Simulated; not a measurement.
# Ta2O5 (98 atoms): melt and quench

What local order forms when Ta2O5 (98 atoms) is quenched by DFT dynamics?

Calculated with an electronic-structure code; Kohn-Sham DFT, r2SCAN, PAW (set soft_2), plane waves.

**What experiment says.** An annealed ion-beam-sputtered amorphous Ta2O5 film was measured at room temperature by normal-incidence synchrotron X-ray total scattering, showing a very weak O-O contribution (“Deep insights into the local structure of amorphous Ta2O5 thin films by X-ray pair distribution function analysis”, 2021, arxiv:2111.13554): nearest O–O distance 2.7 Å; number of O about Ta 6.5 (by electron diffraction PDF + RMC refinement).

### 1. Set-up

The cell holds 98 atoms: 70 O and 28 Ta. Its edges and angles: a = 11.112 Å, b = 11.112 Å, c = 11.112 Å, α = 90.0°, β = 90.0°, γ = 90.0°. 98 atoms (70 O, 28 Ta) packed at random in a cube at 7.49 g/cm³ and pushed apart as soft spheres, cations and anions kept from their own kind; a start for melting by ab initio MD, not an equilibrated structure.

Limits known from the start: Sampling is at Γ alone, for a cell whose shortest periodic width is 11 Å. No spin–orbit coupling is included, so levels derived from the heavy atoms are approximate.

### 2. Single point at the start

A single point comes first, to see the forces before anything moves.

input.yaml reads:

```yaml
crystal:
  lattice:
    - [11.1116, 0.0, 0.0]
    - [0.0, 11.1116, 0.0]
    - [0.0, 0.0, 11.1116]
  atoms:
    - { symbol: O, position: [0.20536, 0.07074, 0.62485] }
    - { symbol: O, position: [0.33089, 0.96343, 0.33495] }
    - { symbol: O, position: [0.1067, 0.46484, 0.37024] }
    - { symbol: O, position: [0.33079, 0.74252, 0.4594] }
    - { symbol: O, position: [0.98828, 0.72323, 0.46921] }
    - { symbol: O, position: [0.08876, 0.73019, 0.02421] }
    - { symbol: O, position: [0.2724, 0.5188, 0.46934] }
    - { symbol: O, position: [0.19993, 0.18189, 0.15538] }
    - { symbol: O, position: [0.45597, 0.58806, 0.42824] }
    - { symbol: O, position: [0.58708, 0.04646, 0.23398] }
    - { symbol: O, position: [0.64517, 0.94309, 0.6518] }
    - { symbol: O, position: [0.08834, 0.91377, 0.55781] }
    - { symbol: O, position: [0.14607, 0.69283, 0.6782] }
    - { symbol: O, position: [0.41162, 0.33503, 0.45609] }
    - { symbol: O, position: [0.61429, 0.87757, 0.83872] }
    - { symbol: O, position: [0.66547, 0.28448, 0.9118] }
    - { symbol: O, position: [0.87915, 0.55957, 0.5803] }
    - { symbol: O, position: [0.60523, 0.35023, 0.73226] }
    - { symbol: O, position: [0.35069, 0.57678, 0.64454] }
    - { symbol: O, position: [0.4191, 0.31033, 0.65489] }
    - { symbol: O, position: [0.16901, 0.56387, 0.20025] }
    - { symbol: O, position: [0.38243, 0.23899, 0.85385] }
    - { symbol: O, position: [0.37328, 0.61684, 0.24772] }
    - { symbol: O, position: [0.88819, 0.33699, 0.94041] }
    - { symbol: O, position: [0.35176, 0.48313, 0.06067] }
    - { symbol: O, position: [0.07655, 0.10757, 0.43645] }
    - { symbol: O, position: [0.50621, 0.34563, 0.20392] }
    - { symbol: O, position: [0.23796, 0.6054, 0.88089] }
    - { symbol: O, position: [0.46743, 0.42514, 0.88887] }
    - { symbol: O, position: [0.62125, 0.37725, 0.50384] }
    - { symbol: O, position: [0.27149, 0.29975, 0.3009] }
    - { symbol: O, position: [0.95565, 0.24718, 0.77437] }
    - { symbol: O, position: [0.47896, 0.11518, 0.48675] }
    - { symbol: O, position: [0.28457, 0.8328, 0.89937] }
    - { symbol: O, position: [0.70496, 0.7072, 0.89295] }
    - { symbol: O, position: [0.73936, 0.3186, 0.17018] }
    - { symbol: O, position: [0.71197, 0.4791, 0.89961] }
    - { symbol: O, position: [0.9945, 0.44129, 0.80595] }
    - { symbol: O, position: [0.50534, 0.74076, 0.71849] }
    - { symbol: O, position: [0.93915, 0.49295, 0.05559] }
    - { symbol: O, position: [0.07636, 0.55955, 0.5443] }
    - { symbol: O, position: [0.64497, 0.98003, 0.44673] }
    - { symbol: O, position: [0.96746, 0.32145, 0.38566] }
    - { symbol: O, position: [0.73567, 0.6403, 0.70439] }
    - { symbol: O, position: [0.85535, 0.83405, 0.6422] }
    - { symbol: O, position: [0.55683, 0.5376, 0.2625] }
    - { symbol: O, position: [0.79903, 0.06145, 0.59609] }
    - { symbol: O, position: [0.8936, 0.68764, 0.04118] }
    - { symbol: O, position: [0.57443, 0.85073, 0.15467] }
    - { symbol: O, position: [0.09127, 0.39091, 0.97413] }
    - { symbol: O, position: [0.26781, 0.04348, 0.02723] }
    - { symbol: O, position: [0.56179, 0.06031, 0.0356] }
    - { symbol: O, position: [0.68835, 0.58595, 0.50797] }
    - { symbol: O, position: [0.45072, 0.73047, 0.95359] }
    - { symbol: O, position: [0.20588, 0.73204, 0.30296] }
    - { symbol: O, position: [0.83721, 0.12738, 0.32244] }
    - { symbol: O, position: [0.08363, 0.34594, 0.56348] }
    - { symbol: O, position: [0.02487, 0.76543, 0.82042] }
    - { symbol: O, position: [0.28254, 0.13112, 0.44997] }
    - { symbol: O, position: [0.73439, 0.69731, 0.21528] }
    - { symbol: O, position: [0.99895, 0.93227, 0.33753] }
    - { symbol: O, position: [0.56642, 0.79873, 0.52569] }
    - { symbol: O, position: [0.77407, 0.99556, 0.18269] }
    - { symbol: O, position: [0.11909, 0.9212, 0.97143] }
    - { symbol: O, position: [0.9478, 0.89045, 0.09545] }
    - { symbol: O, position: [0.12335, 0.1967, 0.91925] }
    - { symbol: O, position: [0.59099, 0.07892, 0.79817] }
    - { symbol: O, position: [0.78204, 0.98449, 0.8635] }
    - { symbol: O, position: [0.89307, 0.543, 0.24416] }
    - { symbol: O, position: [0.32158, 0.91217, 0.7186] }
    - { symbol: Ta, position: [0.40721, 0.10536, 0.69091] }
    - { symbol: Ta, position: [0.64513, 0.18676, 0.37634] }
    - { symbol: Ta, position: [0.17478, 0.4898, 0.71392] }
    - { symbol: Ta, position: [0.21638, 0.2509, 0.72852] }
    - { symbol: Ta, position: [0.36433, 0.2754, 0.06434] }
    - { symbol: Ta, position: [0.7524, 0.14387, 0.03827] }
    - { symbol: Ta, position: [0.80484, 0.42075, 0.7227] }
    - { symbol: Ta, position: [0.84071, 0.26414, 0.54049] }
    [... 14 atom lines left out ...]
    - { symbol: Ta, position: [0.01609, 0.70886, 0.21808] }
    - { symbol: Ta, position: [0.77755, 0.4339, 0.3786] }
    - { symbol: Ta, position: [0.68601, 0.53131, 0.09942] }
    - { symbol: Ta, position: [0.28558, 0.68026, 0.06992] }
    - { symbol: Ta, position: [0.97003, 0.05595, 0.91715] }
    - { symbol: Ta, position: [0.43771, 0.97362, 0.89272] }
kpoints:
  mp_grid: { grid: [1, 1, 1] }
hamiltonian:
  xc: r2scan
scf:
  occupations: { method: fermi_dirac, width: 0.293 }
output:
  forces: true
```

On the command line:

```
> dft run input.yaml --threads 32 --pin off --max-ram 143360MiB --backend cuda --events-out ev --progress --plain --runs-dir out
```

What it wrote:

```text
band count auto-derived: 524 (N_el = 784.0; filled up to band 392; 490 by the electrons, moments and atoms)
Engine: dft, aarch64-unknown-linux-gnu
Pseudopotentials: kind: paw
Pseudopotential: O, paw, valence charge 6, recommended cutoff 500 eV (meta_gga), O.paw
Pseudopotential: Ta, paw, valence charge 13, recommended cutoff 500 eV (meta_gga), Ta.paw
[... 6 lines on functional and potentials left out ...]
device memory: the entry about to start is reckoned to put 5.0 GiB on a device that reports 182.5 GiB free
GPU FFT provider: cuFFT
GPU libraries: cuBLAS 13.8.1, cuFFT 12.4.0, cuSOLVER 12.3.2
GPU matrix products: emulated (plane waves: as basis.precision tells), large ones in fixed point in workspaces of 1.00 GiB
Crystal: 98 atoms, lattice volume = 1371.923 Å³
Basis set: ecut = 500 eV, 34889 PW (Γ), exchange–correlation on 360×360×360 points (64 copies of the dense FFT grid, shifted against one another)
Bands: 524, of which v1, the nominal top of the filled ones, is band 392 counted from 1 (391 counted from 0)
Symmetry: 1 space group operations
Space group: P1 (ITA 1), of the structure as read, at distance tolerance 1.1e-4 Å
k-points: 1
[... 7 lines on functional and potentials left out ...]
Initial density: superposition of atomic densities (neutral atoms: chi_scale 0, normalization atom), corrected by the library's trained network
Initial wavefunctions: pseudopotential atomic-orbital guess
GPU buffer pool allocated for 729000 grid points (all kernels)
GPU transforms: local potential: pruned to the plane-wave sphere, on 81×81×81; band sums: pruned to the plane-wave sphere, on 90×90×90
Functional: x = r2scan, c = r2scan; τ floored in thin density (d = 2e-4 eV/Å³)
SCF iter   1: F=—  HF=-318071.372664 eV  |F-HF|=—  |Δ(HF+E_count)|=         —  Δρ=2.38e-2  dr2=2.10e1  dr2_τ=2.80e0  ethr=1.77e-3  ⟨swp⟩=5.0  Hψ=1876  notcnv=0
preconditioner: auto → LDOS  [metal: Δε(μ)=0.054 eV  Ē_g=9.072 eV  σ=0.293 eV  W_gap=0.05  n_scr=364 (ndim 8)  ℏωp=23.7 eV  f_vac=0.027  D(μ)=68.95/eV (n_scr^D=618)  β→1.0]
SCF iter   2: F=—  HF=-318071.453794 eV  |F-HF|=—  |Δ(HF+E_count)|=   8.11e-2  Δρ=1.30e-2  dr2=3.52e0  dr2_τ=9.88e-1  ethr=1.77e-3  ⟨swp⟩=2.0  Hψ=609  notcnv=0
SCF iter   3: F=—  HF=-318071.222801 eV  |F-HF|=—  |Δ(HF+E_count)|=   2.31e-1  Δρ=4.45e-3  dr2=4.69e-1  dr2_τ=5.65e-2  ethr=4.49e-4  ⟨swp⟩=2.0  Hψ=698  notcnv=0
SCF iter   4: F=—  HF=-318071.189444 eV  |F-HF|=—  |Δ(HF+E_count)|=   3.34e-2  Δρ=9.55e-4  dr2=2.37e-2  dr2_τ=1.34e-3  ethr=5.98e-5  ⟨swp⟩=1.0  Hψ=524  notcnv=0
SCF iter   5: F=—  HF=-318071.181367 eV  |F-HF|=—  |Δ(HF+E_count)|=   8.08e-3  Δρ=2.71e-4  dr2=1.46e-3  dr2_τ=2.12e-4  ethr=3.03e-6  ⟨swp⟩=2.0  Hψ=708  notcnv=0
SCF iter   6: F=—  HF=-318071.181437 eV  |F-HF|=—  |Δ(HF+E_count)|=   6.90e-5  Δρ=8.19e-5  dr2=1.20e-4  dr2_τ=1.73e-5  ethr=1.86e-7  ⟨swp⟩=2.0  Hψ=989  notcnv=0
SCF iter   7: F=—  HF=-318071.188901 eV  |F-HF|=—  |Δ(HF+E_count)|=   7.46e-3  Δρ=2.78e-5  dr2=1.42e-5  dr2_τ=2.03e-6  ethr=1.52e-8  ⟨swp⟩=2.0  Hψ=865  notcnv=0
SCF iter   8: F=—  HF=-318071.188903 eV  |F-HF|=—  |Δ(HF+E_count)|=   1.86e-6  Δρ=8.17e-6  dr2=1.22e-6  dr2_τ=1.89e-7  ethr=1.81e-9  ⟨swp⟩=2.0  Hψ=697  notcnv=0
SCF iter   9: F=-318071.188903 eV  HF=-318071.188903 eV  |F-HF|=4.63e-8  |Δ(HF+E_count)|=   1.96e-7  Δρ=2.53e-6  dr2=1.02e-7  dr2_τ=1.87e-8  ethr=1.28e-10  ⟨swp⟩=3.0  Hψ=1339  notcnv=0
SCF 1 converged in 9 iterations: F = -318071.188903 eV  dr2 = 1.02e-7
  greatest PAW one-centre occupation: 0.998 electrons in one spin orbital (limit 2), on the Ta atom at site 77 (counted from 0), in its partial waves of l = 0
SCF converged after 9 iterations
Free energy (F): -318071.188903 eV
Harris-Foulkes:  -318071.188903 eV  (|F-HF|=4.63e-8)
Internal energy: -318051.265126 eV  (E = F + TS)
E sigma→0 (E₀):  -318061.227014 eV
Entropy (-TS):   -19.923777 eV (-203.304 meV/atom)
Fermi energy:    7.824156 eV
--- Per-component energies (eV) ---
  E_band       = -7799.730966
  E_kinetic    = 21868.886093
  E_local      = -47588.390313  (includes V_loc(G=0)·N_el)
  E_nonlocal   = 3668.807586
  E_hartree    = 16239.372160
  E_xc         = -10611.239540
  E_vxc        = -13281.374938  (∫ρ·V_xc dr)
  E_paw        = -246869.926967  (= ΣΔE_a)
  E_vpaw       = -5736.755859  (= ΣTr[D̂ρ^β])
  E_aug_tail   = 0.068972  (compensation charges beyond the density's cutoff)
  E_vtau       = 790.285209  (kinetic-family band-sum trace: ∫τ·v_τ [+ j·A + Jᵃ·Aᵃ] dr)
  E_ewald      = -54735.431405
  E_core_change = -23.411711  (= ΣΔE_core)
  E_smearing   = -19.923777  (= −TS)
  E_closure    = -0.000000  (closes the sum)
  Σ components = -318071.188903   (vs F -318071.188903, Δ=0.00e0)
--- Forces (eV/Å), atoms counted from 1 ---
[... 98 lines of forces left out ...]
  max |Σ_I F_I| component: 1.84e-4 eV/Å
```

Run time: 2.1 s. Hardware: 1 × NVIDIA GB200 with 32 threads of Arm Neoverse V2, shared host; peak memory 1.5 GiB; 5.1 s of CPU time.

Reading the cycles: dr2 is the Hartree energy of the density residual (eV), the measure of convergence; HF is the Harris–Foulkes estimate of the energy, which meets the free energy F at convergence.

That memory is the host's; the program planned up to 5 GiB on the GPU. Forces of this run were stored rounded, and per-atom blocks of the log weren't kept.

Read from the output:

| Quantity | Value |
| --- | --- |
| free energy | -318071.1889 eV |
| free energy per atom | -3245.6244 eV/atom |
| SCF cycles | 9 |
| r.m.s. force component | 2.288 eV/Å |
| longest force | 7.727 eV/Å |
| Fermi energy | 7.824 eV |

The r.m.s. force component of 2.3 eV/Å sets the starting point.

Length of the force by element:

| element | coordination | atoms | mean length of the force (eV/Å) | spread | least | most |
| --- | --- | --- | --- | --- | --- | --- |
| O | all | 70 | 3.50 | 1.48 | 0.774 | 6.72 |
| Ta | all | 28 | 4.02 | 1.63 | 1.32 | 7.73 |

### 3. Melting at 3400 K

The random start is held at a high temperature, to make it forget its packing.

Edit input.yaml of step 2 so:

```diff
@@ -15 +15,8 @@
   forces: true
+md:
+  timestep: 1.5
+  n_steps: 370
+  ensemble: nvt_langevin
+  temperature: 3400
+  initial_velocities: maxwell_boltzmann
+  seed: 1295
```

What it wrote:

```text
Warning: md: disabling space-group detection — thermal motion breaks the input geometry's symmetry, so no spatial operation reduces the k-mesh or symmetrises the density; time reversal is kept, so that k and −k are solved as one point where they differ and the mesh holds both, and exact exchange and, on two spinor components, a DFT+U term hold to it where the run has them: [...]
[...]
Crystal: 98 atoms, lattice volume = 1371.923 Å³
Basis set: ecut = 500 eV, 34889 PW (Γ), exchange–correlation on 360×360×360 points (64 copies of the dense FFT grid, shifted against one another)
Bands: 524, of which v1, the nominal top of the filled ones, is band 392 counted from 1 (391 counted from 0)
Symmetry: 1 space group operations
k-points: 1
[...]
SCF iter   1: F=—  HF=-318071.372665 eV  |F-HF|=—  |Δ(HF+E_count)|=         —  Δρ=2.38e-2  dr2=2.10e1  dr2_τ=2.80e0  ethr=1.77e-3  ⟨swp⟩=5.0  Hψ=1876  notcnv=0
[...]
SCF iter   2: F=—  HF=-318071.453795 eV  |F-HF|=—  |Δ(HF+E_count)|=   8.11e-2  Δρ=1.30e-2  dr2=3.52e0  dr2_τ=9.88e-1  ethr=1.77e-3  ⟨swp⟩=2.0  Hψ=609  notcnv=0
[...]
SCF iter  10: F=-318071.188903 eV  HF=-318071.188903 eV  |F-HF|=4.37e-9  |Δ(HF+E_count)|=   2.32e-8  Δρ=7.61e-7  dr2=1.06e-8  dr2_τ=1.61e-9  ethr=1.25e-11  ⟨swp⟩=3.0  Hψ=1349  notcnv=0
SCF 1 converged in 10 iterations: F = -318071.188903 eV  dr2 = 1.06e-8
[...]
md step     0: t =     0.00 fs  T =  3365.3 K  F+E_penalty+E_count = -318071.18890305 eV  E_kin = 42.629948 eV  (10 SCF iters)
[... from here on, the SCF cycles and remarks between the steps are left out ...]
md step    20: t =    30.00 fs  T =  8647.3 K  F+E_penalty+E_count = -318156.53033771 eV  E_kin = 109.539932 eV  (13 SCF iters)
md step    44: t =    66.00 fs  T =  7497.8 K  F+E_penalty+E_count = -318181.85395829 eV  E_kin = 94.977834 eV  (9 SCF iters)
md step    68: t =   102.00 fs  T =  6967.3 K  F+E_penalty+E_count = -318210.71288727 eV  E_kin = 88.257549 eV  (10 SCF iters)
md step    92: t =   138.00 fs  T =  5605.9 K  F+E_penalty+E_count = -318224.50735513 eV  E_kin = 71.013148 eV  (10 SCF iters)
md step   116: t =   174.00 fs  T =  5098.3 K  F+E_penalty+E_count = -318239.66734286 eV  E_kin = 64.582092 eV  (9 SCF iters)
md step   140: t =   210.00 fs  T =  4904.8 K  F+E_penalty+E_count = -318249.17640239 eV  E_kin = 62.131443 eV  (13 SCF iters)
md step   164: t =   246.00 fs  T =  4662.6 K  F+E_penalty+E_count = -318256.23815154 eV  E_kin = 59.063065 eV  (9 SCF iters)
md step   188: t =   282.00 fs  T =  4574.7 K  F+E_penalty+E_count = -318261.16969128 eV  E_kin = 57.949871 eV  (10 SCF iters)
md step   212: t =   318.00 fs  T =  4326.2 K  F+E_penalty+E_count = -318267.58820104 eV  E_kin = 54.802252 eV  (10 SCF iters)
md step   236: t =   354.00 fs  T =  3892.7 K  F+E_penalty+E_count = -318268.87656115 eV  E_kin = 49.310068 eV  (10 SCF iters)
md step   260: t =   390.00 fs  T =  3750.3 K  F+E_penalty+E_count = -318274.37398571 eV  E_kin = 47.506309 eV  (12 SCF iters)
md step   284: t =   426.00 fs  T =  4181.3 K  F+E_penalty+E_count = -318284.22733980 eV  E_kin = 52.966651 eV  (10 SCF iters)
md step   300: t =   450.00 fs  T =  3697.1 K  F+E_penalty+E_count = -318281.07943722 eV  E_kin = 46.833382 eV  (12 SCF iters)
md step   304: t =   456.00 fs  T =  3873.2 K  F+E_penalty+E_count = -318282.49637039 eV  E_kin = 49.064084 eV  (9 SCF iters)
md step   308: t =   462.00 fs  T =  4034.6 K  F+E_penalty+E_count = -318282.36245182 eV  E_kin = 51.108642 eV  (9 SCF iters)
md step   312: t =   468.00 fs  T =  4061.7 K  F+E_penalty+E_count = -318282.54153156 eV  E_kin = 51.451731 eV  (10 SCF iters)
md step   316: t =   474.00 fs  T =  3855.1 K  F+E_penalty+E_count = -318280.94682420 eV  E_kin = 48.834995 eV  (9 SCF iters)
md step   320: t =   480.00 fs  T =  3792.0 K  F+E_penalty+E_count = -318281.14173851 eV  E_kin = 48.035097 eV  (12 SCF iters)
md step   324: t =   486.00 fs  T =  3729.0 K  F+E_penalty+E_count = -318278.77661234 eV  E_kin = 47.237619 eV  (9 SCF iters)
md step   328: t =   492.00 fs  T =  3624.1 K  F+E_penalty+E_count = -318277.60038245 eV  E_kin = 45.907638 eV  (9 SCF iters)
md step   332: t =   498.00 fs  T =  3673.2 K  F+E_penalty+E_count = -318277.90057864 eV  E_kin = 46.529808 eV  (9 SCF iters)
md step   336: t =   504.00 fs  T =  3872.3 K  F+E_penalty+E_count = -318278.45735399 eV  E_kin = 49.052360 eV  (9 SCF iters)
md step   340: t =   510.00 fs  T =  4030.3 K  F+E_penalty+E_count = -318276.66623878 eV  E_kin = 51.053406 eV  (11 SCF iters)
md step   344: t =   516.00 fs  T =  3793.6 K  F+E_penalty+E_count = -318276.49179998 eV  E_kin = 48.054967 eV  (11 SCF iters)
md step   348: t =   522.00 fs  T =  3707.0 K  F+E_penalty+E_count = -318277.71363130 eV  E_kin = 46.958761 eV  (9 SCF iters)
md step   352: t =   528.00 fs  T =  3831.1 K  F+E_penalty+E_count = -318277.87547389 eV  E_kin = 48.530309 eV  (9 SCF iters)
md step   356: t =   534.00 fs  T =  3700.3 K  F+E_penalty+E_count = -318276.76910863 eV  E_kin = 46.873709 eV  (9 SCF iters)
md step   360: t =   540.00 fs  T =  3813.5 K  F+E_penalty+E_count = -318276.89972927 eV  E_kin = 48.307803 eV  (11 SCF iters)
md step   364: t =   546.00 fs  T =  3546.3 K  F+E_penalty+E_count = -318271.88251744 eV  E_kin = 44.922516 eV  (9 SCF iters)
md step   368: t =   552.00 fs  T =  3832.8 K  F+E_penalty+E_count = -318275.07208786 eV  E_kin = 48.551962 eV  (10 SCF iters)
md step   369: t =   553.50 fs  T =  4196.2 K  F+E_penalty+E_count = -318277.70417183 eV  E_kin = 53.154809 eV  (9 SCF iters)
md step   370: t =   555.00 fs  T =  4372.0 K  F+E_penalty+E_count = -318280.07201637 eV  E_kin = 55.382200 eV  (12 SCF iters)
SCF converged after 12 iterations
the last check of whether an eigenvalue changes by more than its tolerance under the output density was not made (final_scf_spared)
Free energy (F): -318280.072016 eV
[...]
Internal energy: -318277.617159 eV  (E = F + TS)
E sigma→0 (E₀):  -318278.844588 eV
Entropy (-TS):   -2.454857 eV (-25.050 meV/atom)
Fermi energy:    8.414563 eV
[...]
--- Forces (eV/Å), atoms counted from 1 ---
[... 98 lines of forces left out ...]
  max |Σ_I F_I| component: 1.43e-4 eV/Å
--- MD trajectory: 370 steps, t = 0.0 → 555.0 fs ---
  final state: T = 4372.0 K   F+E_penalty+E_count = -318280.07201637 eV   E_kin = 55.382200 eV
```

Wall time 5 min (1 × NVIDIA GB200 with 32 threads); peak memory 1.6 GiB.

That memory is the host's.

The program notes that it switched symmetry off.

Rows from the run:

| time (fs) | T (K) | potential (meV/atom) |
| --- | --- | --- |
| 0.0 | 3365 | 0.0 |
| 36.0 | 9112 | -1011.7 |
| 78.0 | 7002 | -1232.3 |
| 114.0 | 6854 | -1519.4 |
| 156.0 | 5379 | -1664.9 |
| 186.0 | 4464 | -1697.5 |
| 228.0 | 4392 | -1792.3 |
| 258.0 | 4464 | -1858.2 |
| 300.0 | 4539 | -2005.8 |
| 330.0 | 4785 | -2070.7 |
| 372.0 | 3785 | -2041.7 |
| 408.0 | 3645 | -2072.9 |
| 450.0 | 3697 | -2141.7 |
| 480.0 | 3792 | -2142.4 |
| 522.0 | 3707 | -2107.4 |
| 555.0 | 4372 | -2131.5 |

Mean square displacement from the first frame to the last: O 6.1 Å², Ta 1.9 Å².

Mean square displacement against time lag:

| time lag (fs) | O (Å²) | Ta (Å²) |
| --- | --- | --- |
| 2 | 0.00183 | 1.5e-4 |
| 12 | 0.104 | 0.00927 |
| 24 | 0.320 | 0.0339 |
| 36 | 0.528 | 0.0691 |
| 58 | 0.845 | 0.153 |
| 70 | 0.990 | 0.203 |
| 81 | 1.10 | 0.248 |
| 93 | 1.23 | 0.300 |
| 105 | 1.34 | 0.352 |
| 116 | 1.43 | 0.397 |
| 128 | 1.54 | 0.447 |
| 150 | 1.75 | 0.536 |
| 162 | 1.87 | 0.581 |
| 174 | 1.98 | 0.626 |
| 184 | 2.08 | 0.664 |
| 196 | 2.19 | 0.706 |
| 208 | 2.31 | 0.746 |
| 219 | 2.41 | 0.781 |
| 243 | 2.63 | 0.860 |
| 254 | 2.72 | 0.895 |
| 266 | 2.82 | 0.936 |
| 278 | 2.91 | 0.976 |

Over the second half of 555 fs the temperature averages 4008 K, falling from about 4461 to 3816 K (means over the first and last quarter of that half). From first frame to last O has the largest mean square displacement, 6.1 Å² at the end; the farthest move is 4.31 Å. By the end of the lags followed (0.28 ps), the least mobile element has a mean square displacement of 0.98 Å², too little over such short lags to show that the memory of the start is lost. The mean temperature of 4008 K lies well off the 3400 K of the input, so the thermostat hasn't yet brought the run to equilibrium. The run spans 0.56 ps, too short for its means to be equilibrium values.

(Continued in part 2 of 4.)

[Logs are printed without paths, hosts, clocks, repeated set-up lines and the standing remarks that a program may print on its own settings, such as how far it seeks lower states.]

[Hosts, paths, dates, database ids (printed as entryN), source tags and the programs' standing remarks are cut or masked in the printed files.]
